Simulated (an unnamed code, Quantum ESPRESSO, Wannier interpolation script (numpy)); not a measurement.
**NbTe2: spin Hall conductivity from Wannier functions**

Aim: the intrinsic spin Hall conductivity of NbTe2 and its change with filling.

Method: PBE, plane waves, spinors with spin–orbit coupling; Wannier interpolation on the unnamed code's states.

### 1. The starting structure

It takes space group P-3m1 (No. 164, trigonal). Conventional cell: a = 3.720 Å, b = 3.720 Å, c = 7.148 Å, α = 90.00°, β = 90.00°, γ = 120.00°. Nearest to Nb lie 6 Te at 2.81 Å. Nearest to Te lie 3 Nb at 2.81 Å. Farther neighbours and most contacts between anions are not listed.

Coordinates:

```cif
data_structure
_symmetry_space_group_name_H-M 'P 1'
_symmetry_Int_Tables_number 1
_cell_length_a 3.7205
_cell_length_b 3.7205
_cell_length_c 7.1483
_cell_angle_alpha 90.000
_cell_angle_beta 90.000
_cell_angle_gamma 120.000
_cell_volume 85.69
loop_
_atom_site_label
_atom_site_type_symbol
_atom_site_fract_x
_atom_site_fract_y
_atom_site_fract_z
_atom_site_occupancy
Nb1 Nb 0.00000 0.00000 0.00000 1
Te2 Te 0.66667 0.33333 0.74563 1
Te3 Te 0.33333 0.66667 0.25437 1
```

The cell is taken from the Materials Project. The cell comes from a database of computed structures and need not be a phase that has been made.

### 2. SCF on spinors

Without spin–orbit coupling the anomalous Hall conductivity of a collinear magnet vanishes, so the run uses two-component states. It also sets the energy scale for the windows of the Wannier step. With the coupling on, the direction of the moments lowers the symmetry and decides which components may be finite. A path through the zone is solved too, as a test for the model.

Starting order: parallel moments, majority spin along (0.00, 0.00, 1.00).

The input, input.yaml:

```yaml
crystal:
  lattice:
    - [3.7204640793, 0.0, 0.0]
    - [-1.8602320397, 3.2220164065, 0.0]
    - [0.0, 0.0, 7.1482664684]
  atoms:
    - { symbol: Nb, position: [0.0, 0.0, 0.0], spin: 1.0, spin_axis: [0.0, 0.0, 1.0] }
    - { symbol: Te, position: [0.66666667, 0.33333333, 0.74563223] }
    - { symbol: Te, position: [0.33333333, 0.66666667, 0.25436777] }
kpoints:
  mp_grid: { grid: [7, 7, 3] }
  band_path:
    path:
      - [0.0, 0.0, 0.0]
      - [0.5, 0.0, 0.0]
      - [0.3333333333, 0.3333333333, 0.0]
      - [0.0, 0.0, 0.0]
      - [0.0, 0.0, 0.5]
      - [0.5, 0.0, 0.5]
    npoints: 15
scf:
  occupations: { method: fermi_dirac, width: 0.05 }
  n_extra_bands: 13
  max_iter: 120
hamiltonian:
  xc: pbe
  pseudopotentials: { kind: nc_fr }
magnetization:
  noncollinear: true
  spin_orbit: true
basis:
  ecutwfc: 890.0
output:
  write_bands: true
  eigenvalues: true
checkpoint:
  write: ck
```

Run with:

```sh
$ dft run input.yaml --threads 4 --pin off --max-ram 9216MiB --backend cpu --events-out ev --progress --plain --runs-dir out
```

Numbers of over 12 decimals in the logs are rounded to 6 here.

The program printed:

```text
Warning: basis.ecutwfc = 890 eV is below the records' recommended 1115.666836 eV, and the density's cutoff is lower with it unless basis.ecutrho_ratio is high enough to keep the records' density cutoff: compare with a run at a higher cutoff
scf.n_extra_bands = 13 over 45 filled bands (N_el = 45.0): the run solves 58 bands
Engine: dft, aarch64-unknown-linux-gnu
Pseudopotentials: kind: nc_fr
Pseudopotential: Nb, nc_fr, valence charge 13, recommended cutoff 1115.666836 eV (normal), Nb.nc_fr.paw (PseudoDojo's, or run here from an input of PseudoDojo's: the run reads no file of this project's for it)
Pseudopotential: Te, nc_fr, valence charge 16, recommended cutoff 1088.45545 eV (normal), Te.nc_fr.paw (PseudoDojo's, or run here from an input of PseudoDojo's: the run reads no file of this project's for it)
Functional definition: PBE
  parameter kappa = 0.804
  parameter beta = 0.066725
  exchange = pbe_x(kappa = kappa, mu = beta*pi^2/3)
  correlation = pbe_c(beta = beta)
Crystal: 3 atoms, lattice volume = 85.689 Å³
Basis set: ecut = 890 eV, 5129 PW (Γ)
Bands: 58, of which v1, the nominal top of the filled ones, is band 45 counted from 1 (44 counted from 0)
Symmetry: 6 space group operations + 6 with time reversal
Magnetic group: BNS 164.89 (UNI 1319), of the structure as read, at distance tolerance 4.4e-5 Å
k-points: 20 of 147 (time reversal used)
Projection manifold: j_resolved (fully-relativistic pseudo-atomic orbitals)
Non-local potential: Nb, projectors of the file, l = 0: 2, l = 1: 4, l = 2: 4
Non-local potential: Te, projectors of the file, l = 0: 2, l = 1: 4, l = 2: 4, l = 3: 4
Initial density: superposition of atomic densities (chi_scale 0.1, normalization cell)
Starting moments: Σ|m| = 1 μB on 1 of 3 sites
Initial wavefunctions: pseudopotential atomic-orbital guess
Functional: x = pbe(κ = 0.804, μ = 0.219515), c = pbe(β = 0.066725)
SCF iter   1: F=—  HF=-7396.571074 eV  |F-HF|=—  |Δ(HF+E_count)|=         —  Δρ=4.89e-2  dr2=3.51e0  dr2_m=2.45e-1  ethr=3.10e-3  |M|=3.27e-1 ∫|m|=4.25e-1 μB  |m|>n=0.0e0 m-floor=0.0e0 τ_xc=0.0e0 mc-row=0.0e0  β_m=0.30  ⟨swp⟩=8.6  Hψ=5827  notcnv=0  defer=36
preconditioner: auto → Kerker (q_TF=auto, 2.451 Å⁻¹)  [metal: Δε(μ)=0.016 eV  Ē_g=8.248 eV  σ=0.050 eV  W_gap=0.08  n_scr=22 (ndim 8)  ℏωp=16.5 eV  f_vac=0.017  D(μ)=2.58/eV (n_scr^D=22)]
spin=Noncollinear: Kerker preconditioning applied to the charge; magnetization (m_x, m_y, m_z) channels mix plain (no charge-response kernel on spin).
SCF iter   2: F=—  HF=-7396.086875 eV  |F-HF|=—  |Δ(HF+E_count)|=   4.84e-1  Δρ=2.97e-2  dr2=1.09e0  dr2_m=1.17e-1  ethr=3.10e-3  |M|=3.40e-1 ∫|m|=4.33e-1 μB  |m|>n=0.0e0 m-floor=0.0e0 τ_xc=1.9e-4 mc-row=0.0e0  β_m=0.30  ⟨swp⟩=3.0  Hψ=1676  notcnv=0  defer=85
SCF iter   3: F=—  HF=-7395.897062 eV  |F-HF|=—  |Δ(HF+E_count)|=   1.90e-1  Δρ=1.67e-2  dr2=4.28e-1  dr2_m=5.47e-2  ethr=2.41e-3  |M|=3.49e-1 ∫|m|=4.33e-1 μB  |m|>n=0.0e0 m-floor=0.0e0 τ_xc=3.3e-4 mc-row=0.0e0  β_m=0.30  ⟨swp⟩=3.1  Hψ=1597  notcnv=0  defer=88
SCF iter   4: F=—  HF=-7395.864409 eV  |F-HF|=—  |Δ(HF+E_count)|=   3.27e-2  Δρ=1.31e-2  dr2=1.13e-1  dr2_m=3.35e-2  ethr=9.51e-4  |M|=3.07e-1 ∫|m|=3.89e-1 μB  |m|>n=0.0e0 m-floor=0.0e0 τ_xc=4.4e-4 mc-row=0.0e0  β_m=0.30  ⟨swp⟩=3.1  Hψ=1593  notcnv=0  defer=76
SCF iter   5: F=—  HF=-7395.846209 eV  |F-HF|=—  |Δ(HF+E_count)|=   1.82e-2  Δρ=9.49e-3  dr2=1.90e-2  dr2_m=1.77e-2  ethr=2.51e-4  |M|=2.99e-1 ∫|m|=3.73e-1 μB  |m|>n=0.0e0 m-floor=0.0e0 τ_xc=4.7e-4 mc-row=0.0e0  β_m=0.30  ⟨swp⟩=3.0  Hψ=1841  notcnv=0  defer=76
SCF iter   6: F=—  HF=-7395.850166 eV  |F-HF|=—  |Δ(HF+E_count)|=   3.96e-3  Δρ=7.47e-3  dr2=7.58e-3  dr2_m=1.10e-2  ethr=4.22e-5  |M|=2.75e-1 ∫|m|=3.44e-1 μB  |m|>n=0.0e0 m-floor=0.0e0 τ_xc=4.9e-4 mc-row=0.0e0  β_m=0.30  ⟨swp⟩=2.0  Hψ=1544  notcnv=0  defer=76
SCF iter   7: F=—  HF=-7395.850540 eV  |F-HF|=—  |Δ(HF+E_count)|=   3.74e-4  Δρ=5.74e-3  dr2=5.25e-4  dr2_m=6.48e-3  ethr=1.68e-5  |M|=2.60e-1 ∫|m|=3.24e-1 μB  |m|>n=0.0e0 m-floor=0.0e0 τ_xc=4.8e-4 mc-row=0.0e0  β_m=0.30  ⟨swp⟩=2.0  Hψ=1470  notcnv=0  defer=76
SCF iter   8: F=—  HF=-7395.852402 eV  |F-HF|=—  |Δ(HF+E_count)|=   1.86e-3  Δρ=4.60e-3  dr2=2.20e-4  dr2_m=4.15e-3  ethr=1.17e-6  |M|=2.44e-1 ∫|m|=3.03e-1 μB  |m|>n=0.0e0 m-floor=0.0e0 τ_xc=4.6e-4 mc-row=0.0e0  β_m=0.30  ⟨swp⟩=2.0  Hψ=1992  notcnv=0  defer=76
Mixer restart at iter 8: flushing history
spin-set hold released at iteration 8 (site moments contracting): the magnetisation degrees of freedom join the quasi-Newton model from the next iteration; the mixer history was flushed
SCF iter   9: F=—  HF=-7395.853341 eV  |F-HF|=—  |Δ(HF+E_count)|=   9.39e-4  Δρ=3.72e-3  dr2=8.68e-5  dr2_m=2.72e-3  ethr=4.90e-7  |M|=2.29e-1 ∫|m|=2.85e-1 μB  |m|>n=0.0e0 m-floor=0.0e0 τ_xc=4.4e-4 mc-row=0.0e0  β_m=0.54  ⟨swp⟩=1.9  Hψ=1287  notcnv=0  defer=76
SCF iter  10: F=—  HF=-7395.856030 eV  |F-HF|=—  |Δ(HF+E_count)|=   2.69e-3  Δρ=1.42e-3  dr2=2.86e-5  dr2_m=3.97e-4  ethr=1.93e-7  |M|=1.67e-1 ∫|m|=2.05e-1 μB  |m|>n=0.0e0 m-floor=0.0e0 τ_xc=2.9e-4 mc-row=0.0e0  β_m=0.82  ⟨swp⟩=3.0  Hψ=2331  notcnv=0  defer=76
SCF iter  11: F=—  HF=-7395.857109 eV  |F-HF|=—  |Δ(HF+E_count)|=   1.08e-3  Δρ=7.45e-4  dr2=3.98e-5  dr2_m=1.09e-4  ethr=6.36e-8  |M|=1.11e-1 ∫|m|=1.34e-1 μB  |m|>n=0.0e0 m-floor=0.0e0 τ_xc=1.4e-4 mc-row=0.0e0  β_m=0.91  ⟨swp⟩=3.0  Hψ=2577  notcnv=0  defer=76
SCF iter  12: F=—  HF=-7395.857799 eV  |F-HF|=—  |Δ(HF+E_count)|=   6.91e-4  Δρ=2.26e-4  dr2=2.84e-6  dr2_m=1.00e-5  ethr=6.36e-8  |M|=2.90e-2 ∫|m|=3.43e-2 μB  |m|>n=0.0e0 m-floor=0.0e0 τ_xc=1.1e-5 mc-row=0.0e0  β_m=0.96  ⟨swp⟩=3.1  Hψ=2955  notcnv=0  defer=76
SCF iter  13: F=—  HF=-7395.857851 eV  |F-HF|=—  |Δ(HF+E_count)|=   5.22e-5  Δρ=6.58e-5  dr2=2.10e-6  dr2_m=8.59e-7  ethr=6.32e-9  |M|=4.57e-3 ∫|m|=5.22e-3 μB  |m|>n=0.0e0 m-floor=0.0e0 τ_xc=4.1e-7 mc-row=0.0e0  β_m=0.98  ⟨swp⟩=3.2  Hψ=2947  notcnv=0  defer=76
SCF iter  14: F=—  HF=-7395.857855 eV  |F-HF|=—  |Δ(HF+E_count)|=   3.73e-6  Δρ=2.23e-5  dr2=3.60e-7  dr2_m=1.24e-8  ethr=4.66e-9  |M|=9.46e-4 ∫|m|=1.11e-3 μB  |m|>n=0.0e0 m-floor=0.0e0 τ_xc=1.1e-8 mc-row=0.0e0  β_m=0.94  ⟨swp⟩=2.5  Hψ=2034  notcnv=0  defer=76
SCF iter  15: F=—  HF=-7395.857855 eV  |F-HF|=—  |Δ(HF+E_count)|=   2.10e-7  Δρ=7.16e-6  dr2=6.96e-8  dr2_m=4.56e-9  ethr=2.22e-10  |M|=3.28e-4 ∫|m|=3.61e-4 μB  |m|>n=0.0e0 m-floor=0.0e0 τ_xc=1.8e-9 mc-row=0.0e0  β_m=0.97  ⟨swp⟩=11.2  Hψ=5280  notcnv=0
SCF iter  16: F=—  HF=-7395.857855 eV  |F-HF|=—  |Δ(HF+E_count)|=   7.86e-8  Δρ=2.84e-6  dr2=9.40e-9  dr2_m=1.59e-9  ethr=1.55e-10  |M|=4.11e-4 ∫|m|=4.92e-4 μB  |m|>n=0.0e0 m-floor=0.0e0 τ_xc=2.0e-9 mc-row=0.0e0  β_m=0.99  ⟨swp⟩=3.9  Hψ=3313  notcnv=0
SCF iter  17: F=-7395.857855 eV  HF=-7395.857855 eV  |F-HF|=1.10e-9  |Δ(HF+E_count)|=   2.06e-8  Δρ=8.41e-7  dr2=2.67e-9  dr2_m=4.30e-11  ethr=2.09e-11  |M|=4.06e-5 ∫|m|=4.62e-5 μB  |m|>n=0.0e0 m-floor=0.0e0 τ_xc=1.3e-11 mc-row=0.0e0  ⟨swp⟩=3.4  Hψ=3228  notcnv=0
WARN: the starting moments were not kept: the SCF closed with an absolute magnetisation of 4.6e-5 μB, where they sum to 1 μB in size (1 site). That is at most 0.1 of that sum. Measured as dr2_m measures the in/out step, that magnetisation stands 3.5e-10 eV from none, at or under the dr2_threshold of 1.0e-7 eV: it is no larger than a step whose dr2_m would equal this threshold. The system may hold no moment; this SCF  [...]
SCF 1 converged in 17 iterations: F = -7395.857855 eV  dr2 = 2.67e-9
NSCF: frozen V_eff on 76 k-points
SCF converged after 17 iterations
Magnetization: |M| = 0.0000 μB,  M = (-0.0000, +0.0000, +0.0000) μB
Absolute magnetization: 0.0000 μB (∫|m|)
  site 0: m = (+0.0000, +0.0000, +0.0000) μB, |m| = 0.0000 μB  (R = 1.16 Å)
  site 1: m = (-0.0000, +0.0000, -0.0000) μB, |m| = 0.0000 μB  (R = 1.16 Å)
  site 2: m = (+0.0000, -0.0000, -0.0000) μB, |m| = 0.0000 μB  (R = 1.16 Å)
Free energy (F): -7395.857855 eV
Harris-Foulkes:  -7395.857855 eV  (|F-HF|=1.10e-9)
Internal energy: -7395.835483 eV  (E = F + TS)
E sigma→0 (E₀):  -7395.846669 eV
Entropy (-TS):   -0.022372 eV (-7.457 meV/atom)
Fermi energy:    10.975887 eV
--- Per-component energies (eV) ---
  E_band       = -620.655665
  E_kinetic    = 3590.487708
  E_local      = -5491.484571  (includes V_loc(G=0)·N_el)
  E_nonlocal   = -1391.524586
  E_hartree    = 1879.831892
  E_xc         = -1690.805415
  E_vxc        = -1087.800120  (∫ρ·V_xc dr)
  E_ewald      = -4292.340511
  E_smearing   = -0.022372  (= −TS)
  E_closure    = -0.000000  (closes the sum)
  Σ components = -7395.857855   (vs F -7395.857855, Δ=0.00e0)
--- Band table (eV; the first three rows and the last of 20) ---
  k-point 0: bands = [... 41 lower, 10.4977, 10.9582, 10.9583, 10.9589, 10.9589, 11.6616, 11.6616, 12.2610, ... 9 higher]
  k-point 1: bands = [... 41 lower, 10.9237, 10.9541, 10.9541, 11.2403, 11.2403, 11.4994, 11.4994, 12.1461, ... 9 higher]
  k-point 2: bands = [... 41 lower, 10.2743, 10.5414, 10.5414, 10.6351, 10.6351, 11.7212, 11.7213, 12.2817, ... 9 higher]
  k-point 19: bands = [... 41 lower, 8.3919, 8.5978, 8.5978, 11.5757, 11.5757, 11.7716, 11.7716, 12.4511, ... 9 higher]
```

Wall time 80 s (4 threads of Arm Neoverse V1, shared host); peak memory 1.6 GiB; 5.2 min of CPU time.

In the SCF lines HF is the Harris–Foulkes energy and dr2 the Hartree energy of the density residual, in eV; the loop may stop once dr2 is under the threshold and the program's other checks hold. Hψ counts applications of the Hamiltonian.

Read from the output:

```
Fermi energy  : 10.98 eV
magnetization : 0 μB
```

The spin moment about the atom, smooth weight 0.5 Å wide vanishes on all atoms.

The moments are lost.

The cutoff lies under the one recommended for these potentials, to save time; total energies need not be converged at it.

### 3. The Wannier set

Hall sums need up to millions of k-points, far too many to solve directly. Wannier functions carry the Hamiltonian from a coarse mesh to any point. States in the frozen window are kept exactly on the mesh, and the wide outer window gives the s and p orbitals states to project on.

Trial orbitals: Nb 5s, Nb 4d, Te 5s and Te 5p (28 spinor functions). The windows are counted from the Fermi energy of the run before: outer to 11.6 eV above it, frozen to 3.0 eV.

input.yaml, the sections that differ from step 2:

```yaml
kpoints:
  mp_grid: { grid: [7, 7, 3] }
checkpoint:
  read: ck
  post_process_only: true
output:
  wannier:
    kmesh: [4, 4, 3]
    projections:
      - { species: Nb, l: s, shell: 5 }
      - { species: Nb, l: d, shell: 4 }
      - { species: Te, l: s, shell: 5 }
      - { species: Te, l: p, shell: 5 }
    seedname: w
    disentanglement: { window: [-1.7, 22.62], frozen_window: [-1.7, 13.98] }
# crystal, scf, hamiltonian, magnetization, basis: as in step 2
```

The program printed:

```text
[...]
Crystal: 3 atoms, lattice volume = 85.689 Å³
Basis set: ecut = 890 eV, 5129 PW (Γ)
Bands: 58, of which v1, the nominal top of the filled ones, is band 45 counted from 1 (44 counted from 0)
Symmetry: 6 space group operations + 6 with time reversal
[...]
k-points: 20 of 147 (time reversal used)
Projection manifold: j_resolved (fully-relativistic pseudo-atomic orbitals)
[...]
Stability of the state it starts from, as read at its close in the noncollinear treatment: not read negative (Ritz values of 1 − χ₀K, real part plus size of imaginary part, from 0.18 to 0.19, by its mixing steps under the symmetry group of the SCF that read it)
Starting moments: Σ|m| = 1 μB on 1 of 3 sites; this step starts from the density that it was given
[...]
NSCF: frozen V_eff on 20 k-points
SCF 1: post-processed at a frozen density
[...]
WARN: eigensolver did not converge (k=2): 4 band(s) unlocked after 20 sweeps at ethr=1.79e-12 eV (storage-precision floor; scheduled 1.00e-12 eV) (lowest unlocked band 54, counted from 0; max residual 9.57e-5 eV among the unlocked bands, 9.57e-5 eV over every band; other slots of this pass that fall short are told together in one closing line; warning suppressed until the next SCF loop or pass starts)
WARN: eigensolver did not converge in 5 slots of this pass, the one above among them; of largest residual over every band (k=8): 2 band(s) unlocked (lowest unlocked band 56, counted from 0; max residual 1.19e-4 eV among the unlocked bands, 1.19e-4 eV over every band); of lowest unlocked band (k=2): band 54
the Wannier pass solved 11 of the 48 points of its mesh, and has the states at the others by symmetry: states obtained by the crystal's operations at points that were solved too leave a residual of 3.69e-13 eV (read by the count's bands and the next), within 8.33e-6 eV
[...]
post-processed at a frozen density (a non-self-consistent diagonalisation pass)
Frozen density: held to its close (this run's Kohn–Sham map moves it by 1.004 times the closing residual that it is held to, a close tighter than 2.5e-8 e/Å³ being held as that figure; up to 4 times is held)
Magnetization: |M| = 0.0000 μB,  M = (+0.0000, +0.0000, +0.0000) μB
Absolute magnetization: 0.0000 μB (∫|m|)
  site 0: m = (+0.0000, +0.0000, +0.0000) μB, |m| = 0.0000 μB  (R = 1.16 Å)
  site 1: m = (-0.0000, -0.0000, -0.0000) μB, |m| = 0.0000 μB  (R = 1.16 Å)
  site 2: m = (+0.0000, +0.0000, -0.0000) μB, |m| = 0.0000 μB  (R = 1.16 Å)
Free energy (F): -7395.857855 eV
[...]
Internal energy: -7395.835483 eV  (E = F + TS)
E sigma→0 (E₀):  -7395.846669 eV
Entropy (-TS):   -0.022372 eV (-7.457 meV/atom)
Fermi energy:    10.975887 eV
[...]
--- Band table (eV; the first three rows and the last of 20) ---
  k-point 0: bands = [... 41 lower, 10.4977, 10.9582, 10.9583, 10.9589, 10.9589, 11.6616, 11.6616, 12.2610, ... 9 higher]
  k-point 1: bands = [... 41 lower, 10.9237, 10.9541, 10.9541, 11.2403, 11.2403, 11.4994, 11.4994, 12.1461, ... 9 higher]
  k-point 2: bands = [... 41 lower, 10.2743, 10.5414, 10.5414, 10.6351, 10.6351, 11.7212, 11.7213, 12.2817, ... 9 higher]
  k-point 19: bands = [... 41 lower, 8.3919, 8.5978, 8.5978, 11.5757, 11.5757, 11.7716, 11.7716, 12.4511, ... 9 higher]
```

It took 57 s on 4 threads; peak memory 1.1 GiB; 3.7 min of CPU time.

The run warns that some states missed the solver's threshold; the test on the path below shows whether that reached the model.

The run wrote the overlaps, projections and energies for the next step.

(Part 1 of 2 ends here.)

[Logs and program files are shortened in this print: banners, set-up blocks, solver, clock and traceback lines can be left out without a mark of their own.]

[Logs are printed without paths, hosts, clocks, repeated set-up lines and the standing remarks that a program may print on its own settings, such as how far it seeks lower states.]

[Hosts, paths, dates, database ids (printed as entryN), source tags and the programs' standing remarks are cut or masked in the printed files.]

[Where a cell is said to come from a database of computed structures, the database is the Materials Project.]

[Lattice constants of own cells that a recipe calls measured were typed without a cited source.]

[This study's Quantum ESPRESSO runs used version 7.5.]
